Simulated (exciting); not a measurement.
# Sr L₃-edge absorption of SrAs2O6, all-electron BSE, part 2 of 3

How far do the exchange and direct terms reshape the Sr L₃ edge of SrAs2O6?

exciting sodium; X-ray absorption, core-level Bethe-Salpeter equation, exchange and statically screened direct term, Tamm-Dancoff, all-electron LAPW+lo LDA.

So far. Step 3 (A richer basis for the empty states): Against the first ground state the total energy moves by -17 meV an atom and the gap by 0.01 eV.

### 4. Screening, kernels and BSE for Sr atom 1

The absorber has 6 O at 2.52 Å (distorted octahedral, site symmetry -3m).

File input.xml:

```
<input>
  <title>SrAs2O6</title>
  <structure speciespath="." autormt="false" epslat="1.0e-5">
    <crystal>
      <basevect>9.2190370076 0.0000000000 0.0000000000</basevect>
      <basevect>-4.6095185038 7.9839202471 0.0000000000</basevect>
      <basevect>0.0000000000 0.0000000000 10.3010368865</basevect>
    </crystal>
    <species speciesfile="Sr.xml" rmt="2.151">
      <atom coord="0.0000000000 0.0000000000 0.0000000000"/>
    </species>
    <species speciesfile="As.xml" rmt="1.955">
      <atom coord="0.6666666667 0.3333333333 0.5000000000"/>
      <atom coord="0.3333333333 0.6666666667 0.5000000000"/>
    </species>
    <species speciesfile="O.xml" rmt="1.418">
      <atom coord="0.6164458800 0.0000000000 0.6905996400"/>
      <atom coord="0.3835541200 0.0000000000 0.3094003600"/>
      <atom coord="0.6164458800 0.6164458800 0.3094003600"/>
      <atom coord="0.3835541200 0.3835541200 0.6905996400"/>
      <atom coord="0.0000000000 0.3835541200 0.3094003600"/>
      <atom coord="0.0000000000 0.6164458800 0.6905996400"/>
    </species>
  </structure>
  <groundstate do="skip" xctype="LDA_PW" ngridk="3 3 3" rgkmax="6.5" gmaxvr="14" nempty="8" swidth="0.001" maxscl="100" epsengy="1e-5"/>
  <xs xstype="BSE" ngridk="3 3 3" ngridq="3 3 3" vkloff="0.097 0.273 0.493" rgkmax="6.5" nempty="47" gqmax="3" lmaxapwwf="5" lmaxemat="3" broad="0.02536" tevout="true">
    <energywindow intv="68.922 70.539" points="439"/>
    <screening screentype="full" nempty="75"/>
    <BSE xas="true" xasspecies="1" xasatom="1" xasedge="L3" bsetype="singlet" nstlxas="1 43"/>
    <qpointset>
      <qpoint>0 0 0</qpoint>
    </qpointset>
    <plan>
      <doonly task="xsgeneigvec"/>
      <doonly task="writepmatxs"/>
      <doonly task="scrgeneigvec"/>
      <doonly task="scrwritepmat"/>
      <doonly task="screen"/>
      <doonly task="scrcoulint"/>
    </plan>
  </xs>
</input>
```

File input.xml for the exchange start (cutoff and plan only):

```
  gqmax="2"
  <plan>
    <doonly task="exccoulint"/>
  </plan>
```

File input.xml for the last start (plan only):

```
  <plan>
    <doonly task="bse"/>
  </plan>
```

The run is started by

```console
$ OMP_NUM_THREADS=1 mpirun -n 2 exciting
$ OMP_NUM_THREADS=1 mpirun -n 2 exciting
$ OMP_NUM_THREADS=2 exciting
```

Numbers of over 12 decimals in the logs are rounded to 6 here.

Output:

```text
| EXCITING SODIUM started for task xsgeneigvec ( 301)                          =
One-shot GS runs for BSE calculations
One-shot GS runs for k+qmt/2 grids
Info(xsgeneigvec): Generating eigenvectors for Q-point      1
Info(xsgeneigvec): Generation of eigenvectors finished
| EXCITING SODIUM started for task writepmatxs ( 320)                          =
Info(writepmatxs): Momentum matrix elements finished
| EXCITING SODIUM started for task scrgeneigvec ( 401)                         =
One-shot GS runs for BSE calculations
One-shot GS runs for k+qmt/2 grids
Info(xsgeneigvec): Generating eigenvectors for Q-point      1
Using screening GS parameters.
Info(xsgeneigvec): Generation of eigenvectors finished
| EXCITING SODIUM started for task scrwritepmat ( 420)                         =
Info(writepmatxs): Momentum matrix elements finished
Info(scrwritepmat): Momentum matrix elements for screening finished
| EXCITING SODIUM started for task screen ( 430)                               =
Info(screenlauncher): Calculating screening for unshifted q-grid.
Info(screenlauncher): Number of q points:       7
Info(screenlauncher): lowest (partially)  unoccupied state:     39
Info(screenlauncher): highest (partially) occupied state  :     38
Info(screenlauncher): number of occupied states considered:   38
Info(screenlauncher): number of unoccupied states considered:   76
Info(screenlauncher): Starting loop over q-points
Info(screenlauncher): Screening for unshifted q-grid finished
Info(screenlauncher): Screening finished
| EXCITING SODIUM started for task scrcoulint ( 440)                           =
Info(scrcoulintlauncher): Setting up screened Coulomb interaction matrix W.
Info(scrcoulintlauncher): Using momentum transfer vectors from list :   1 to  1
Info(scrcoulintlauncher): Calculating screened Coulomb interaction matrix W
Info(scrcoulintlauncher): Momentum transfer list index: iqmt=  1
Info(scrcoulintlauncher): Momentum transfer: vqmtl=   0.000   0.000   0.000
Info(scrcoulintlauncher): Calculating RR block of W
Info(scrcoulint): Inspecting occupations...
Info(setranges_modxs): Number of non-reduced k-points:       27
Info(setranges_modxs): Number of states considered:       86
Info(setranges_modxs): Number of (partially) occupied states:       28
Info(setranges_modxs): Highest (partially) occupied states:       38
Info(setranges_modxs): Number of (partially) unoccupied states:       48
Info(setranges_modxs): Lowest (partially) unoccupied states:       39
Info(scrcoulint): Selecting transitions...
Info(select_transitions): Inspecting transitions in the  band interval:
  lowest occupied state:   7
  highest occupied state:  10
  lowest unoccupied state:  39
  highest unoccupied state:  81
  Opening gap with a scissor of:      0.000/H      0.000/eV
Info(select_transitions): Number of participating transitions:    4644
Info(scrcoulint): Size of file SCCLI will be about     0.166636 GB
Info(scrcoulint): Using q-grid
Info(scrcoulint): Number of reduced q-points:      7
Info(scrcoulint): Number of non-reduced q-points:     27
Info(scrcoulint): Calculating W(G1,G2,qr) fourier coefficients
Info(scrcoulint): Calculating W matrix elements
Info(scrcoulintlauncher): Screened coulomb interaction finished for iqmt=   1
| EXCITING SODIUM started for task exccoulint ( 441)                           =
Info(exccoulintlauncher): Setting up exchange interaction matrix V.
Info(exccoulintlauncher): Using momentum transfer vectors from list :   1 to  1
Info(exccoulintlauncher):Calculating exchange interaction matrix V
Info(exccoulintlauncher): Momentum transfer list index: iqmt=  1
Info(exccoulintlauncher): Momentum transfer: vqmtl=   0.000   0.000   0.000
Info(exccoulintlauncher): Calculating RR block of V
Info(exccoulint): Inspecting occupations...
Info(setranges_modxs): Number of non-reduced k-points:       27
Info(setranges_modxs): Number of states considered:       86
Info(setranges_modxs): Number of (partially) occupied states:       28
Info(setranges_modxs): Highest (partially) occupied states:       38
Info(setranges_modxs): Number of (partially) unoccupied states:       48
Info(setranges_modxs): Lowest (partially) unoccupied states:       39
Info(exccoulint): Selecting transitions...
Info(select_transitions): Inspecting transitions in the  band interval:
  lowest occupied state:   7
  highest occupied state:  10
  lowest unoccupied state:  39
  highest unoccupied state:  81
  Opening gap with a scissor of:      0.000/H      0.000/eV
Info(select_transitions): Number of participating transitions:    4644
Info(exccoulint): Size of file EXCLI will be about     0.166636 GB
Info(exccoulint): Generating plane wave matrix elements for momentum transfer iqmt=   1
  Timing (in seconds)	   :     962.045
Info(exccoulint): Generating V matrix elements
Info(exccoulint): Zeroing Coulomb potential at G+qmt index:  1
Info(exccoulintlauncher): Exchange interaction finished for iqmt=   1
| EXCITING SODIUM started for task bse ( 445)                                  =
Info(bselauncher): Init time:    1.170820
Info(bselauncher): Setting up and diagonalizing BSE Hamiltonian.
Info(bselauncher): Using momentum transfer vectors from list :   1 to  1
Info(bselauncher): Distributing qmt-points over   1 processes.
Info(bselauncher): BSE type: singlet
Info(bselauncher): Momentum transfer list index: iqmt=  1
Info(bselauncher): Momentum transfer: vqmtl=   0.000   0.000   0.000
Info(bse): Inspecting occupations...
Info(setranges_modxs): Number of non-reduced k-points:       27
Info(setranges_modxs): Number of states considered:       86
Info(setranges_modxs): Number of (partially) occupied states:       28
Info(setranges_modxs): Highest (partially) occupied states:       38
Info(setranges_modxs): Number of (partially) unoccupied states:       48
Info(setranges_modxs): Lowest (partially) unoccupied states:       39
Info(select_transitions): Inspecting transitions in the  band interval:
  lowest occupied state:   7
  highest occupied state:  10
  lowest unoccupied state:  39
  highest unoccupied state:  81
  Opening gap with a scissor of:      0.000/H      0.000/eV
Info(select_transitions): Number of participating transitions:    4644
Info(bse): Selecting transitions...
Info(bse):bsegap (eV):  1887.878841
Info(bse): Assembling BSE matrix
  RR/RA blocks of global BSE-Hamiltonian:
  Size of the Hamiltonian:    4644
  Number of k-points:      27
  Distributing matrix to   1 processes
  Local matrix shape   4644 x  4644
Info(bse): max local RAM needed for BSE matrices ~     0.321369 GB
Info(setup_bse_block): Setting up RR part of hamiltonian
Info(setup_bse_block): Singlet spin state
Info(bse): Diagonalizing RR Hamiltonian (TDA)
Info(bse): Invoking Lapack routine ZHEEVR
      4644 eigen solutions found in the interval:
         i1=       1 i2=    4644
Info(bse): Writing excition energies and oscillator strengths to text file.
Info(makespectrum_dist): Making spectrum using formula for coupling with time reversed AR basis.
Info(makespectrum_dist): Using formalism for vanishing momentum transfer.
Info(writederived): Writing quantities derived from the macroscopic dielectric function.
Info(bselauncher): Spectrum finished for iqmt=  1
Info(bselauncher): All done for BSE type singlet
```

The job ended after 34 min (2 MPI ranks of Arm Neoverse V2, shared host).

Wall time by task: xsgeneigvec 59 s, writepmatxs 14 s, scrgeneigvec 59 s, scrwritepmat 11 s, screen 6.5 min, scrcoulint 8.1 min, exccoulint 16 min, bse 80 s.

The Sr L₃ spectrum of Sr atom 1 (energy from the Kohn–Sham onset, core level to the lowest empty state found on the meshes used, 1887.46 eV; the ground-state mesh sets it, and the shifted mesh has its lowest transition 0.42 eV above it; Im ε scaled to the maximum of the singlet run; cut below the end of the band set):

| E (eV) | isotropic | ε ⊥ c | ε ∥ c |
| --- | --- | --- | --- |
| -6.0 | 0.03 | 0.03 | 0.02 |
| -5.5 | 0.03 | 0.03 | 0.03 |
| -5.0 | 0.04 | 0.04 | 0.04 |
| -4.5 | 0.05 | 0.05 | 0.04 |
| -4.0 | 0.06 | 0.06 | 0.05 |
| -3.5 | 0.08 | 0.08 | 0.07 |
| -3.0 | 0.11 | 0.11 | 0.10 |
| -2.5 | 0.16 | 0.17 | 0.14 |
| -2.0 | 0.26 | 0.28 | 0.22 |
| -1.5 | 0.48 | 0.53 | 0.38 |
| -1.0 | 0.87 | 0.96 | 0.71 |
| -0.5 | 0.97 | 0.96 | 1.00 |
| 0.0 | 0.81 | 0.74 | 0.96 |
| 0.5 | 0.73 | 0.69 | 0.80 |
| 1.0 | 0.76 | 0.73 | 0.81 |
| 1.5 | 0.82 | 0.76 | 0.93 |
| 2.0 | 0.56 | 0.52 | 0.63 |
| 2.5 | 0.34 | 0.34 | 0.35 |
| 3.0 | 0.25 | 0.25 | 0.23 |
| 3.5 | 0.20 | 0.21 | 0.18 |
| 4.0 | 0.17 | 0.17 | 0.15 |
| 4.5 | 0.14 | 0.15 | 0.12 |
| 5.0 | 0.12 | 0.13 | 0.10 |
| 5.5 | 0.11 | 0.12 | 0.09 |
| 6.0 | 0.10 | 0.11 | 0.09 |
| 6.5 | 0.10 | 0.10 | 0.09 |
| 7.0 | 0.09 | 0.09 | 0.09 |
| 7.5 | 0.09 | 0.09 | 0.09 |
| 8.0 | 0.10 | 0.10 | 0.10 |
| 8.5 | 0.10 | 0.10 | 0.10 |
| 9.0 | 0.09 | 0.08 | 0.09 |
| 9.5 | 0.09 | 0.08 | 0.09 |
| 10.0 | 0.10 | 0.10 | 0.11 |
| 10.5 | 0.13 | 0.14 | 0.11 |
| 11.0 | 0.14 | 0.16 | 0.11 |
| 11.5 | 0.15 | 0.17 | 0.11 |
| 12.0 | 0.14 | 0.16 | 0.11 |
| 12.5 | 0.14 | 0.15 | 0.11 |
| 13.0 | 0.13 | 0.14 | 0.12 |
| 13.5 | 0.12 | 0.12 | 0.12 |
| 14.0 | 0.11 | 0.10 | 0.12 |
| 14.5 | 0.10 | 0.09 | 0.11 |
| 15.0 | 0.09 | 0.08 | 0.11 |
| 15.5 | 0.08 | 0.07 | 0.11 |
| 16.0 | 0.08 | 0.07 | 0.11 |
| 16.5 | 0.09 | 0.08 | 0.11 |
| 17.0 | 0.09 | 0.08 | 0.11 |
| 17.5 | 0.09 | 0.08 | 0.10 |
| 18.0 | 0.08 | 0.08 | 0.09 |
| 18.5 | 0.08 | 0.08 | 0.08 |
| 19.0 | 0.08 | 0.08 | 0.08 |
| 19.5 | 0.08 | 0.08 | 0.08 |
| 20.0 | 0.08 | 0.08 | 0.08 |

Maxima (height): -0.7 eV (1.00), 1.4 eV (0.83) and 11.5 eV (0.15).

The Hamiltonian has 4644 rows. The lowest groups of eigenvalues and the brightest ones, on the scale above (the program counts from the shifted mesh's onset, 0.42 eV higher). Core spinors bring spin-forbidden partners, so dark means forbidden by spin or by symmetry, and the shifted mesh splits states that symmetry would keep together:

| energy (eV) | states within 10 meV | relative strength |
| --- | --- | --- |
| -0.838 | 4 | 1.00 |
| -0.825 | 4 | 0.52 |
| -0.584 | 4 | 0.31 |
| -0.259 | 4 | 0.40 |
| -0.236 | 4 | 0.0056 |
| 0.085 | 4 | 0.081 |
| 1.496 | 8 | 0.27 |
| 1.514 | 5 | 0.85 |
| 1.524 | 3 | 0.26 |

### 5. Independent particles

Edit input.xml of step 4 so:

```diff
@@ -28,3 +28,3 @@
     <screening screentype="full" nempty="75"/>
-    <BSE xas="true" xasspecies="1" xasatom="1" xasedge="L3" bsetype="singlet" nstlxas="1 43"/>
+    <BSE xas="true" xasspecies="1" xasatom="1" xasedge="L3" bsetype="IP" nstlxas="1 43"/>
     <qpointset>
@@ -33,8 +33,3 @@
     <plan>
-      <doonly task="xsgeneigvec"/>
-      <doonly task="writepmatxs"/>
-      <doonly task="scrgeneigvec"/>
-      <doonly task="scrwritepmat"/>
-      <doonly task="screen"/>
-      <doonly task="scrcoulint"/>
+      <doonly task="bse"/>
     </plan>
```

The run is started by

```console
$ OMP_NUM_THREADS=2 exciting
```

Output:

```text
| EXCITING SODIUM started for task bse ( 445)                                  =
Info(bselauncher): Init time:    1.164814
Info(bselauncher): Setting up and diagonalizing BSE Hamiltonian.
Info(bselauncher): Using momentum transfer vectors from list :   1 to  1
Info(bselauncher): Distributing qmt-points over   1 processes.
Info(bselauncher): BSE type: IP
Info(bselauncher): Momentum transfer list index: iqmt=  1
Info(bselauncher): Momentum transfer: vqmtl=   0.000   0.000   0.000
Info(bse): Inspecting occupations...
Info(setranges_modxs): Number of non-reduced k-points:       27
[...]
highest unoccupied state:  81
  Opening gap with a scissor of:      0.000/H      0.000/eV
Info(select_transitions): Number of participating transitions:    4644
Info(bse): Selecting transitions...
Info(bse):bsegap (eV):  1887.878841
Info(bse): IP requested, nothing much to do
Info(bse): Writing excition energies and oscillator strengths to text file.
Info(makespectrum_dist): Making spectrum using formula for coupling with time reversed AR basis.
Info(makespectrum_dist): Using formalism for vanishing momentum transfer.
Info(writederived): Writing quantities derived from the macroscopic dielectric function.
Info(bselauncher): Spectrum finished for iqmt=  1
Info(bselauncher): All done for BSE type IP
```

Run time: 3 s. Hardware: 2 threads.

Maxima (height): 4.8 eV (0.53), 7.6 eV (0.61) and 15.4 eV (0.25). Against the singlet run the r.m.s. difference is 107 %. Moving the earlier curve by +6.0 eV leaves 41 %. The highest maximum lies at 7.6 eV (0.61), against -0.7 eV (1.00).

### 6. Exchange alone

Edit input.xml of step 5 so:

```diff
@@ -28,3 +28,3 @@
     <screening screentype="full" nempty="75"/>
-    <BSE xas="true" xasspecies="1" xasatom="1" xasedge="L3" bsetype="IP" nstlxas="1 43"/>
+    <BSE xas="true" xasspecies="1" xasatom="1" xasedge="L3" bsetype="RPA" nstlxas="1 43"/>
     <qpointset>
```

The run is started by

```console
$ OMP_NUM_THREADS=2 exciting
```

Output:

```text
| EXCITING SODIUM started for task bse ( 445)                                  =
Info(bselauncher): Init time:    1.169829
Info(bselauncher): Setting up and diagonalizing BSE Hamiltonian.
Info(bselauncher): Using momentum transfer vectors from list :   1 to  1
Info(bselauncher): Distributing qmt-points over   1 processes.
Info(bselauncher): BSE type: RPA
Info(bselauncher): Momentum transfer list index: iqmt=  1
Info(bselauncher): Momentum transfer: vqmtl=   0.000   0.000   0.000
Info(bse): Inspecting occupations...
Info(setranges_modxs): Number of non-reduced k-points:       27
[...]
Info(setup_bse_block): Setting up RR part of hamiltonian
Info(setup_bse_block): Using RPA approximation
Info(bse): Diagonalizing RR Hamiltonian (TDA)
Info(bse): Invoking Lapack routine ZHEEVR
      4644 eigen solutions found in the interval:
         i1=       1 i2=    4644
Info(bse): Writing excition energies and oscillator strengths to text file.
Info(makespectrum_dist): Making spectrum using formula for coupling with time reversed AR basis.
Info(makespectrum_dist): Using formalism for vanishing momentum transfer.
Info(writederived): Writing quantities derived from the macroscopic dielectric function.
Info(bselauncher): Spectrum finished for iqmt=  1
Info(bselauncher): All done for BSE type RPA
```

It took 82 s on 2 threads.

Maxima (height): 4.8 eV (0.53), 7.6 eV (0.61) and 15.4 eV (0.25). The spectrum is that of the independent-particle run within 1 %.

### 7. Direct term alone

Edit input.xml of step 6 so:

```diff
@@ -28,3 +28,3 @@
     <screening screentype="full" nempty="75"/>
-    <BSE xas="true" xasspecies="1" xasatom="1" xasedge="L3" bsetype="RPA" nstlxas="1 43"/>
+    <BSE xas="true" xasspecies="1" xasatom="1" xasedge="L3" bsetype="triplet" nstlxas="1 43"/>
     <qpointset>
```

The run is started by

```console
$ OMP_NUM_THREADS=2 exciting
```

Output:

```text
| EXCITING SODIUM started for task bse ( 445)                                  =
Info(bselauncher): Init time:    1.185630
Info(bselauncher): Setting up and diagonalizing BSE Hamiltonian.
Info(bselauncher): Using momentum transfer vectors from list :   1 to  1
Info(bselauncher): Distributing qmt-points over   1 processes.
Info(bselauncher): BSE type: triplet
Info(bselauncher): Momentum transfer list index: iqmt=  1
Info(bselauncher): Momentum transfer: vqmtl=   0.000   0.000   0.000
Info(bse): Inspecting occupations...
[...]
Info(setup_bse_block): Setting up RR part of hamiltonian
Info(setup_bse_block): Triplet spin state
Info(bse): Diagonalizing RR Hamiltonian (TDA)
Info(bse): Invoking Lapack routine ZHEEVR
      4644 eigen solutions found in the interval:
         i1=       1 i2=    4644
Info(bse): Writing excition energies and oscillator strengths to text file.
Info(makespectrum_dist): Making spectrum using formula for coupling with time reversed AR basis.
Info(makespectrum_dist): Using formalism for vanishing momentum transfer.
Info(writederived): Writing quantities derived from the macroscopic dielectric function.
Info(bselauncher): Spectrum finished for iqmt=  1
Info(bselauncher): All done for BSE type triplet
```

It took 82 s on 2 threads.

Maxima (height): -0.7 eV (1.00), 1.4 eV (0.83) and 11.5 eV (0.15). The spectrum is that of the singlet run within 1 %.

(Continued in part 3 of 3.)

[Banner, clock and machine lines of the logs are left out without a mark of their own.]

[Logs are printed without paths, hosts, clocks, repeated set-up lines and the standing remarks that a program may print on its own settings, such as how far it seeks lower states.]

[Hosts, paths, dates, database ids (printed as entryN), source tags and the programs' standing remarks are cut or masked in the printed files.]
